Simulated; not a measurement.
## Sb_C in SiC (F-43m), charge +1

Aim: the structure, spin and electronic states of Sb_C in SiC (F-43m) with charge +1. The model is a cell of 54 host atoms with 1 C taken out and 1 Sb put in.

Method: plane-wave PAW DFT, r2SCAN; relaxation and single points of a defect supercell at fixed charge in a uniform background.

## (1) Set-up

The cell holds 54 atoms: 27 Si, 26 C and 1 Sb. Its edges and angles: a = 9.242 Å, b = 9.242 Å, c = 9.242 Å, α = 60.0°, β = 60.0°, γ = 60.0°. It derives from SiC (space group F-43m). Nearest the centre at fractional (0.417, 0.417, 0.417): Sb28 at 0.00 Å, Si29 at 1.89 Å, Si45 at 1.89 Å, Si33 at 1.89 Å, Si27 at 1.89 Å, C46 at 3.08 Å, C34 at 3.08 Å, C30 at 3.08 Å. The cell carries charge +1.

Structure file:

```xyz
54
Lattice="0.0000 6.5348 6.5348 6.5348 0.0000 6.5348 6.5348 6.5348 0.0000" Properties=species:S:1:pos:R:3 pbc="T T T"
Si    0.0000    0.0000    0.0000
C     1.0891    1.0891    1.0891
Si    2.1783    2.1783    0.0000
C     3.2674    3.2674    1.0891
Si    4.3566    4.3566    0.0000
C     5.4457    5.4457    1.0891
Si    2.1783    0.0000    2.1783
C     3.2674    1.0891    3.2674
Si    4.3566    2.1783    2.1783
C     5.4457    3.2674    3.2674
Si    6.5348    4.3566    2.1783
C     7.6240    5.4457    3.2674
Si    4.3566    0.0000    4.3566
C     5.4457    1.0891    5.4457
Si    6.5348    2.1783    4.3566
C     7.6240    3.2674    5.4457
Si    8.7131    4.3566    4.3566
C     9.8023    5.4457    5.4457
Si    0.0000    2.1783    2.1783
C     1.0891    3.2674    3.2674
Si    2.1783    4.3566    2.1783
C     3.2674    5.4457    3.2674
Si    4.3566    6.5348    2.1783
C     5.4457    7.6240    3.2674
Si    2.1783    2.1783    4.3566
C     3.2674    3.2674    5.4457
Si    4.3566    4.3566    4.3566
Sb    5.4457    5.4457    5.4457
Si    6.5348    6.5348    4.3566
C     7.6240    7.6240    5.4457
Si    4.3566    2.1783    6.5348
C     5.4457    3.2674    7.6240
Si    6.5348    4.3566    6.5348
C     7.6240    5.4457    7.6240
Si    8.7131    6.5348    6.5348
C     9.8023    7.6240    7.6240
Si    0.0000    4.3566    4.3566
C     1.0891    5.4457    5.4457
Si    2.1783    6.5348    4.3566
C     3.2674    7.6240    5.4457
Si    4.3566    8.7131    4.3566
C     5.4457    9.8023    5.4457
Si    2.1783    4.3566    6.5348
C     3.2674    5.4457    7.6240
Si    4.3566    6.5348    6.5348
C     5.4457    7.6240    7.6240
Si    6.5348    8.7131    6.5348
C     7.6240    9.8023    7.6240
Si    4.3566    4.3566    8.7131
C     5.4457    5.4457    9.8023
Si    6.5348    6.5348    8.7131
C     7.6240    7.6240    9.8023
Si    8.7131    8.7131    8.7131
C     9.8023    9.8023    9.8023
```

Screening for the image-charge correction: ε∞ = 7.01, ε0 = 10.34, computed on the host (DFPT, PBEsol, on the LDA cell), and a cell off the functional's own equilibrium shifts the ionic part.

The cell's shortest repeat is 9.2 Å.

## (2) Geometry, r2SCAN

Each atom starts 0.05 Å or so off its site in a random direction: a symmetric start keeps its symmetry, and would miss off-centre moves and Jahn–Teller distortions. Forces are taken on a 2×2×2 shifted mesh. The cell holds 1 electron fewer than the neutral one, with a uniform background that keeps it neutral on the whole.

File qp1.relax/input.yaml:

```yaml
crystal:
  lattice:
    - [0.0, 2.17828075, 2.17828075]
    - [2.17828075, 0.0, 2.17828075]
    - [2.17828075, 2.17828075, 0.0]
  atoms:
    - { symbol: Si, position: [0.0, 0.0, 0.0] }
    - { symbol: C, position: [0.25, 0.25, 0.25] }
  supercell: [3, 3, 3]
  defects: [{ substitution: { at: 27, symbol: Sb } }]
total_charge: 1
basis:
  ecutwfc: 500
  xc_grid: 2
hamiltonian:
  xc: r2scan
kpoints:
  mp_grid: { grid: [2, 2, 2], shift: [0.5, 0.5, 0.5] }
scf:
  occupations: { method: fixed }
  max_iter: 80
output:
  forces: true
  charged_corrections: { epsilon: 7.01, static_epsilon: 10.34 }
relax:
  f_tol: 0.02
  max_steps: 80
  random_displacement: { amplitude: 0.05, seed: 2905 }
checkpoint:
  write: "../qp1.relax.run"
  compress: false
  write_wavefunctions: true
  write_every: 100000
```

Started as:

```bash
$ dft run input.yaml --threads 4 --pin off --max-ram 7536MiB --backend cpu --events-out ev --progress --plain --runs-dir out
```

Numbers of over 12 decimals in the logs are rounded to 6 here.

The program printed:

```text
[... repeated set-up lines and file paths are left out, and long positions are rounded to six places ...]
Engine: dft, aarch64-unknown-linux-gnu
Pseudopotentials: kind: paw
Pseudopotential: Si, paw, valence charge 4, recommended cutoff 500 eV (meta_gga), Si.paw
Pseudopotential: C, paw, valence charge 4, recommended cutoff 500 eV (meta_gga), C.paw
Pseudopotential: Sb, paw, valence charge 15, recommended cutoff 500 eV (meta_gga), Sb.paw
Functional definition: r2SCAN
  parameter k0 = 0.174
  parameter k1 = 0.065
  parameter a1 = 4.9479
  exchange = r2scan_x(k0 = k0, k1 = k1, a1 = a1)
  correlation = r2scan_c
Crystal: 54 atoms, lattice volume = 558.130 Å³
Basis set: ecut = 500 eV, 14163 PW (Γ), exchange–correlation on 144×144×144 points (8 copies of the dense FFT grid, shifted against one another)
Bands: 167, of which v1, the nominal top of the filled ones, is band 113 counted from 1 (112 counted from 0)
Symmetry: 1 space group operations
k-points: 4 of 8 (time reversal used)
Non-local potential: Si, projectors of the file, l = 0: 2, l = 1: 2, l = 2: 2
Non-local potential: C, projectors of the file, l = 0: 2, l = 1: 2, l = 2: 1
Non-local potential: Sb, projectors of the file, l = 0: 2, l = 1: 2, l = 2: 2, l = 3: 2
PAW form: soft (Blöchl's): semilocal exchange-correlation on the pseudo side does not see the compensation charge
PAW frozen core: Si, regenerated for the run's functional (the file was generated under x = pbe(κ = 0.804, μ = 0.219515), c = pbe(β = 0.066725))
PAW frozen core: C, regenerated for the run's functional (the file was generated under x = pbe(κ = 0.804, μ = 0.219515), c = pbe(β = 0.066725))
PAW frozen core: Sb, regenerated for the run's functional (the file was generated under x = pbe(κ = 0.804, μ = 0.219515), c = pbe(β = 0.066725))
PAW one-centre angular grid: Si, 302 points (default); XC on 160 Gauss nodes
PAW one-centre angular grid: C, 302 points (default); XC on 239 of its mesh's 2573 points in the sphere
PAW one-centre angular grid: Sb, 590 points (default); XC on 160 Gauss nodes
Initial density: superposition of atomic densities (neutral atoms scaled as one to the charged cell's electrons: chi_scale 0, normalization atom), corrected by the library's trained network
Initial wavefunctions: pseudopotential atomic-orbital guess
Functional: x = r2scan, c = r2scan; τ floored in thin density (d = 2e-4 eV/Å³)
SCF iter   1: F=—  HF=-30300.128880 eV  |F-HF|=—  |Δ(HF+E_count)|=         —  Δρ=8.71e-3  dr2=7.98e-1  dr2_τ=5.34e0  ethr=1.77e-3  ⟨swp⟩=5.0  Hψ=2367  notcnv=0  defer=207
preconditioner: auto → Resta (q_TF=auto, 2.347 Å⁻¹)  ε∞=4.3  [insulator: Δε(μ)=1.945 eV  Ē_g=12.805 eV  n_scr=112 (ndim 8)  ℏωp=23.1 eV  f_vac=0.000  ε∞_Penn≈4.3]
SCF iter   2: F=—  HF=-30301.211278 eV  |F-HF|=—  |Δ(HF+E_count)|=    1.08e0  Δρ=5.60e-3  dr2=2.18e-1  dr2_τ=3.21e-3  ethr=3.53e-4  ⟨swp⟩=3.0  Hψ=1140  notcnv=0  defer=208
SCF iter   3: F=—  HF=-30301.172329 eV  |F-HF|=—  |Δ(HF+E_count)|=   3.89e-2  Δρ=9.24e-4  dr2=3.55e-3  dr2_τ=5.21e-4  ethr=9.65e-5  ⟨swp⟩=3.0  Hψ=927  notcnv=0  defer=208
SCF iter   4: F=—  HF=-30301.173383 eV  |F-HF|=—  |Δ(HF+E_count)|=   1.05e-3  Δρ=2.87e-4  dr2=4.21e-4  dr2_τ=3.65e-5  ethr=1.57e-6  ⟨swp⟩=2.0  Hψ=1128  notcnv=0  defer=208
SCF iter   5: F=—  HF=-30301.173491 eV  |F-HF|=—  |Δ(HF+E_count)|=   1.08e-4  Δρ=8.65e-5  dr2=4.14e-5  dr2_τ=5.06e-6  ethr=1.86e-7  ⟨swp⟩=2.0  Hψ=931  notcnv=0  defer=208
SCF iter   6: F=-30301.173499 eV  HF=-30301.173499 eV  |F-HF|=7.35e-9  |Δ(HF+E_count)|=   8.74e-6  Δρ=1.63e-5  dr2=1.42e-6  dr2_τ=1.92e-7  ethr=4.42e-9  ⟨swp⟩=4.0  Hψ=2020  notcnv=0
SCF 1 converged in 6 iterations: F = -30301.173499 eV  dr2 = 1.42e-6
  greatest PAW one-centre occupation: 1.001 electrons in one spin orbital (limit 2), on the Sb atom at site 27 (counted from 0), in its partial waves of l = 2
relax step   1: F+E_penalty+E_count = -30301.17349947 eV  Δ(F+E_penalty+E_count) = +0.000e0 eV  max|allowed force component| = 1.627e1 eV/Å  Δτ_max = 0.0000 Å  (6 SCF iters, dr2 threshold 1.00e-5 eV, accepted)
[... the SCF cycles and remarks between the steps are left out from here to the last step ...]
relax step   2: F+E_penalty+E_count = -30312.39168703 eV  Δ(F+E_penalty+E_count) = -1.122e1 eV  max|allowed force component| = 6.436e0 eV/Å  Δτ_max = 0.1950 Å  (5 SCF iters, dr2 threshold 1.00e-4 eV, accepted)
relax step   3: F+E_penalty+E_count = -30316.64624284 eV  Δ(F+E_penalty+E_count) = -4.255e0 eV  max|allowed force component| = 5.760e-1 eV/Å  Δτ_max = 0.2000 Å  (6 SCF iters, dr2 threshold 1.00e-4 eV, accepted)
relax step   4: F+E_penalty+E_count = -30316.79510334 eV  Δ(F+E_penalty+E_count) = -1.489e-1 eV  max|allowed force component| = 1.221e-1 eV/Å  Δτ_max = 0.0354 Å  (5 SCF iters, dr2 threshold 2.07e-5 eV, accepted)
relax step   5: F+E_penalty+E_count = -30316.80109150 eV  Δ(F+E_penalty+E_count) = -5.988e-3 eV  max|allowed force component| = 1.812e-2 eV/Å  Δτ_max = 0.0059 Å  (4 SCF iters, dr2 threshold 9.32e-7 eV, accepted)
iter 1 solved again at ethr=3.66e-10 eV; its pass at ethr=3.10e-3 eV (dr2=8.27e-7 eV) is discarded
SCF iter   1: F=—  HF=-30316.801091 eV  |F-HF|=—  |Δ(HF+E_count)|=         —  Δρ=1.36e-5  dr2=8.27e-7  dr2_τ=8.59e-8  ethr=3.66e-10  ⟨swp⟩=1.0  Hψ=1572  notcnv=0  defer=189
SCF iter   2: F=—  HF=-30316.801092 eV  |F-HF|=—  |Δ(HF+E_count)|=   1.26e-7  Δρ=8.03e-6  dr2=2.81e-7  dr2_τ=5.03e-9  ethr=3.66e-10  ⟨swp⟩=2.0  Hψ=872  notcnv=0  defer=189
SCF iter   3: F=-30316.801092 eV  HF=-30316.801092 eV  |F-HF|=8.44e-10  |Δ(HF+E_count)|=   1.08e-7  Δρ=1.47e-6  dr2=1.17e-8  dr2_τ=2.62e-9  ethr=4.42e-11  ⟨swp⟩=4.0  Hψ=1916  notcnv=0
SCF 6 converged in 3 iterations: F = -30316.801092 eV  dr2 = 1.17e-8
relax step   6: F+E_penalty+E_count = -30316.80109165 eV  Δ(F+E_penalty+E_count) = -1.528e-7 eV  max|allowed force component| = 1.824e-2 eV/Å  Δτ_max = 0.0000 Å  (3 SCF iters, accepted)
NSCF: frozen V_eff on 4 k-points
the band table was solved once a step of the walk had ended and its energy, with any forces and stress, was formed, with the checks that follow a solve (3846 applications of the Hamiltonian). They found nothing against the state; [...]
iter 1 solved again at ethr=5.17e-12 eV; its pass at ethr=3.10e-3 eV (dr2=1.17e-8 eV) is discarded
SCF iter   1: F=—  HF=-30316.801092 eV  |F-HF|=—  |Δ(HF+E_count)|=         —  Δρ=1.47e-6  dr2=1.17e-8  dr2_τ=2.62e-9  ethr=5.17e-12  ⟨swp⟩=1.0  Hψ=1868  notcnv=0
SCF iter   2: F=-30316.801092 eV  HF=-30316.801092 eV  |F-HF|=1.47e-9  |Δ(HF+E_count)|=   1.59e-9  Δρ=8.27e-7  dr2=3.59e-9  dr2_τ=1.02e-10  ethr=5.17e-12  ⟨swp⟩=3.0  Hψ=1410  notcnv=0
SCF 7 converged in 2 iterations: F = -30316.801092 eV  dr2 = 3.59e-9
NSCF: frozen V_eff on 4 k-points
the band table was solved once a step of the walk had ended and its energy, with any forces and stress, was formed, with the checks that follow a solve (2397 applications of the Hamiltonian). They found nothing against the state; [...]
SCF converged after 2 iterations
Free energy (F): -30316.801092 eV
Harris-Foulkes:  -30316.801092 eV  (|F-HF|=1.47e-9)
Internal energy: -30316.801092 eV  (E = F + TS)
E sigma→0 (E₀):  -30316.801092 eV
Fermi energy:    10.434156 eV
--- Per-component energies (eV) ---
  E_band       = 611.376066
  E_kinetic    = 3814.703426
  E_local      = -4472.598392  (includes V_loc(G=0)·N_el)
  E_nonlocal   = 1706.477438
  E_hartree    = 1703.855004
  E_xc         = -2820.010805
  E_vxc        = -3245.109450  (∫ρ·V_xc dr)
  E_paw        = -21253.541860  (= ΣΔE_a)
  E_vpaw       = -753.694517  (= ΣTr[D̂ρ^β])
  E_aug_tail   = 0.000220  (compensation charges beyond the density's cutoff)
  E_vtau       = 153.887348  (kinetic-family band-sum trace: ∫τ·v_τ [+ j·A + Jᵃ·Aᵃ] dr)
  E_ewald      = -8993.484351
  E_core_change = -2.201771  (= ΣΔE_core)
  E_smearing   = -0.000000  (= −TS)
  E_closure    = -0.000000  (closes the sum)
  E_deformation_potential = 18.671827  (in the stress; not in F)
  Σ components = -30316.801092   (vs F -30316.801092, Δ=0.00e0)
--- Forces (eV/Å), atoms counted from 1 ---
  atom   1  Si     0.00122968    -0.00318860     0.00072260
  atom   2  C     -0.00597349    -0.00021882     0.00489864
  [... 23 atoms left out ...]
  atom  26  C     -0.00171488    -0.00252080     0.00592929
  atom  27  Si     0.00954966     0.00575952    -0.00009480
  atom  28  Sb    -0.00451485     0.00404792     0.01469144
  atom  29  Si    -0.00891504    -0.00229111     0.00451193
  atom  30  C     -0.00120203    -0.00203007    -0.00015462
  [... 1 atom left out ...]
  atom  32  C      0.00263581     0.00025094    -0.00044726
  atom  33  Si    -0.00826604     0.01049044    -0.00467216
  atom  34  C      0.00102124    -0.00435838     0.00074904
  [... 10 atoms left out ...]
  atom  45  Si     0.00985250    -0.01470099    -0.01829988
  atom  46  C     -0.00095394     0.00600965     0.00174936
  [... 8 atoms left out ...]
  max |Σ_I F_I| component: 3.05e-3 eV/Å
--- Charged-cell corrections in eV (Makov–Payne, q = +1.000 e, ε = 10.340) ---
  F (periodic)     = -30316.801092  (uncorrected; the corrections below are reported, never added to it)
  E_corr1          = +0.244266  (monopole, q²α_M/2εL)
  F Makov-Payne    = -30316.556826  (F + E_corr1; no measured alignment; for a localised charge, not one spread in a band: unchecked)
  no potential alignment in this run, which stands beside a crystal: run the host's input off dft write-host-input, and read the two finished runs by dft place-levels (neither reads a slab, a wire or a sheet, whose cell leaves a vacuum)
--- Band table (eV) ---
  k-point 0: bands = ["-18.1515", "-18.1488", "-18.1485", "-18.0563", [... 159 left out ...] "18.3781", "18.6234", "18.6558", "18.8836"]
  k-point 1: bands = ["-18.1514", "-18.1488", "-18.1485", "-18.0563", [... 159 left out ...] "18.5852", "18.6066", "18.6890", "18.7226"]
  [... further k-points left out ...]
--- Relaxed structure (6 steps of the walk, 6 accepted, 0 SCFs on fresh bases) ---
  F+E_penalty+E_count = -30316.80109165 eV   max|allowed force component| = 1.824e-2 eV/Å
  atoms:
    - { symbol: Si, position: [-0.000639, -0.000285, 0.000164] }
    - { symbol: C, position: [0.082808, 0.083200, 0.083646] }
    [... 23 atoms left out ...]
    - { symbol: C, position: [0.416682, 0.417049, 0.076229] }
    - { symbol: Si, position: [0.315709, 0.316054, 0.316453] }
    - { symbol: Sb, position: [0.415927, 0.416306, 0.416810] }
    - { symbol: Si, position: [0.315758, 0.316206, 0.717619] }
    - { symbol: C, position: [0.416722, 0.417111, 0.756123] }
    [... 1 atom left out ...]
    - { symbol: C, position: [0.416718, 0.755815, 0.076203] }
    - { symbol: Si, position: [0.315778, 0.717161, 0.316608] }
    - { symbol: C, position: [0.416735, 0.755672, 0.417526] }
    [... 10 atoms left out ...]
    - { symbol: Si, position: [0.716832, 0.316194, 0.316582] }
    - { symbol: C, position: [0.755339, 0.417111, 0.417492] }
    [... 8 atoms left out ...]
```

The job ended after 2.4 min (4 threads of Arm Neoverse V1, shared host; peak memory 2.8 GiB).

Step by step:

| step | energy less that of the first step (eV) | largest force component (eV/Å) |
| --- | --- | --- |
| 1 | 0.0000 | 16.2665 |
| 2 | -11.2182 | 6.4358 |
| 3 | -15.4727 | 0.5760 |
| 4 | -15.6216 | 0.1221 |
| 5 | -15.6276 | 0.0181 |
| 6 | -15.6276 | 0.0182 |

The atoms that moved most (Å, from the sites as typed, ahead of the random displacement, the mean shift of all atoms taken out):

| atom | dx | dy | dz | length |
| --- | --- | --- | --- | --- |
| Si27 | -0.223 | -0.223 | -0.222 | 0.386 |
| Si45 | -0.221 | 0.221 | 0.221 | 0.383 |
| Si29 | 0.221 | 0.221 | -0.221 | 0.383 |
| Si33 | 0.221 | -0.221 | 0.221 | 0.383 |
| C12 | 0.044 | -0.008 | -0.044 | 0.063 |
| C16 | 0.044 | -0.043 | -0.008 | 0.062 |
| C40 | -0.044 | 0.044 | -0.008 | 0.062 |
| C32 | -0.008 | -0.043 | 0.044 | 0.062 |

The largest force component ends at 0.0182 eV/Å, within the tolerance of 0.02 eV/Å. The energy fell by 15.63 eV, counted from the randomly displaced start.

Neighbours of Sb28 at the end:

| atom | distance (Å) |
| --- | --- |
| Si29 | 2.270 |
| Si27 | 2.270 |
| Si33 | 2.270 |
| Si45 | 2.271 |
| C10 | 3.140 |
| C22 | 3.140 |
| C26 | 3.141 |
| C24 | 3.142 |
| C12 | 3.142 |
| C40 | 3.142 |
| C16 | 3.142 |
| C44 | 3.143 |
| C32 | 3.143 |
| C30 | 3.143 |
| C34 | 3.143 |
| C46 | 3.144 |

[end of part 1 of 2]

[Logs are printed without paths, hosts, clocks, repeated set-up lines and the standing remarks that a program may print on its own settings, such as how far it seeks lower states.]

[Hosts, paths, dates, database ids (printed as entryN), source tags and the programs' standing remarks are cut or masked in the printed files.]

[A defect's name tells the site on which it was built; relaxed atoms can leave that site.]

[For some hosts the program warned that the k-mesh of the response run may be too coarse for force constants and the static dielectric constant; such warnings are not shown here.]
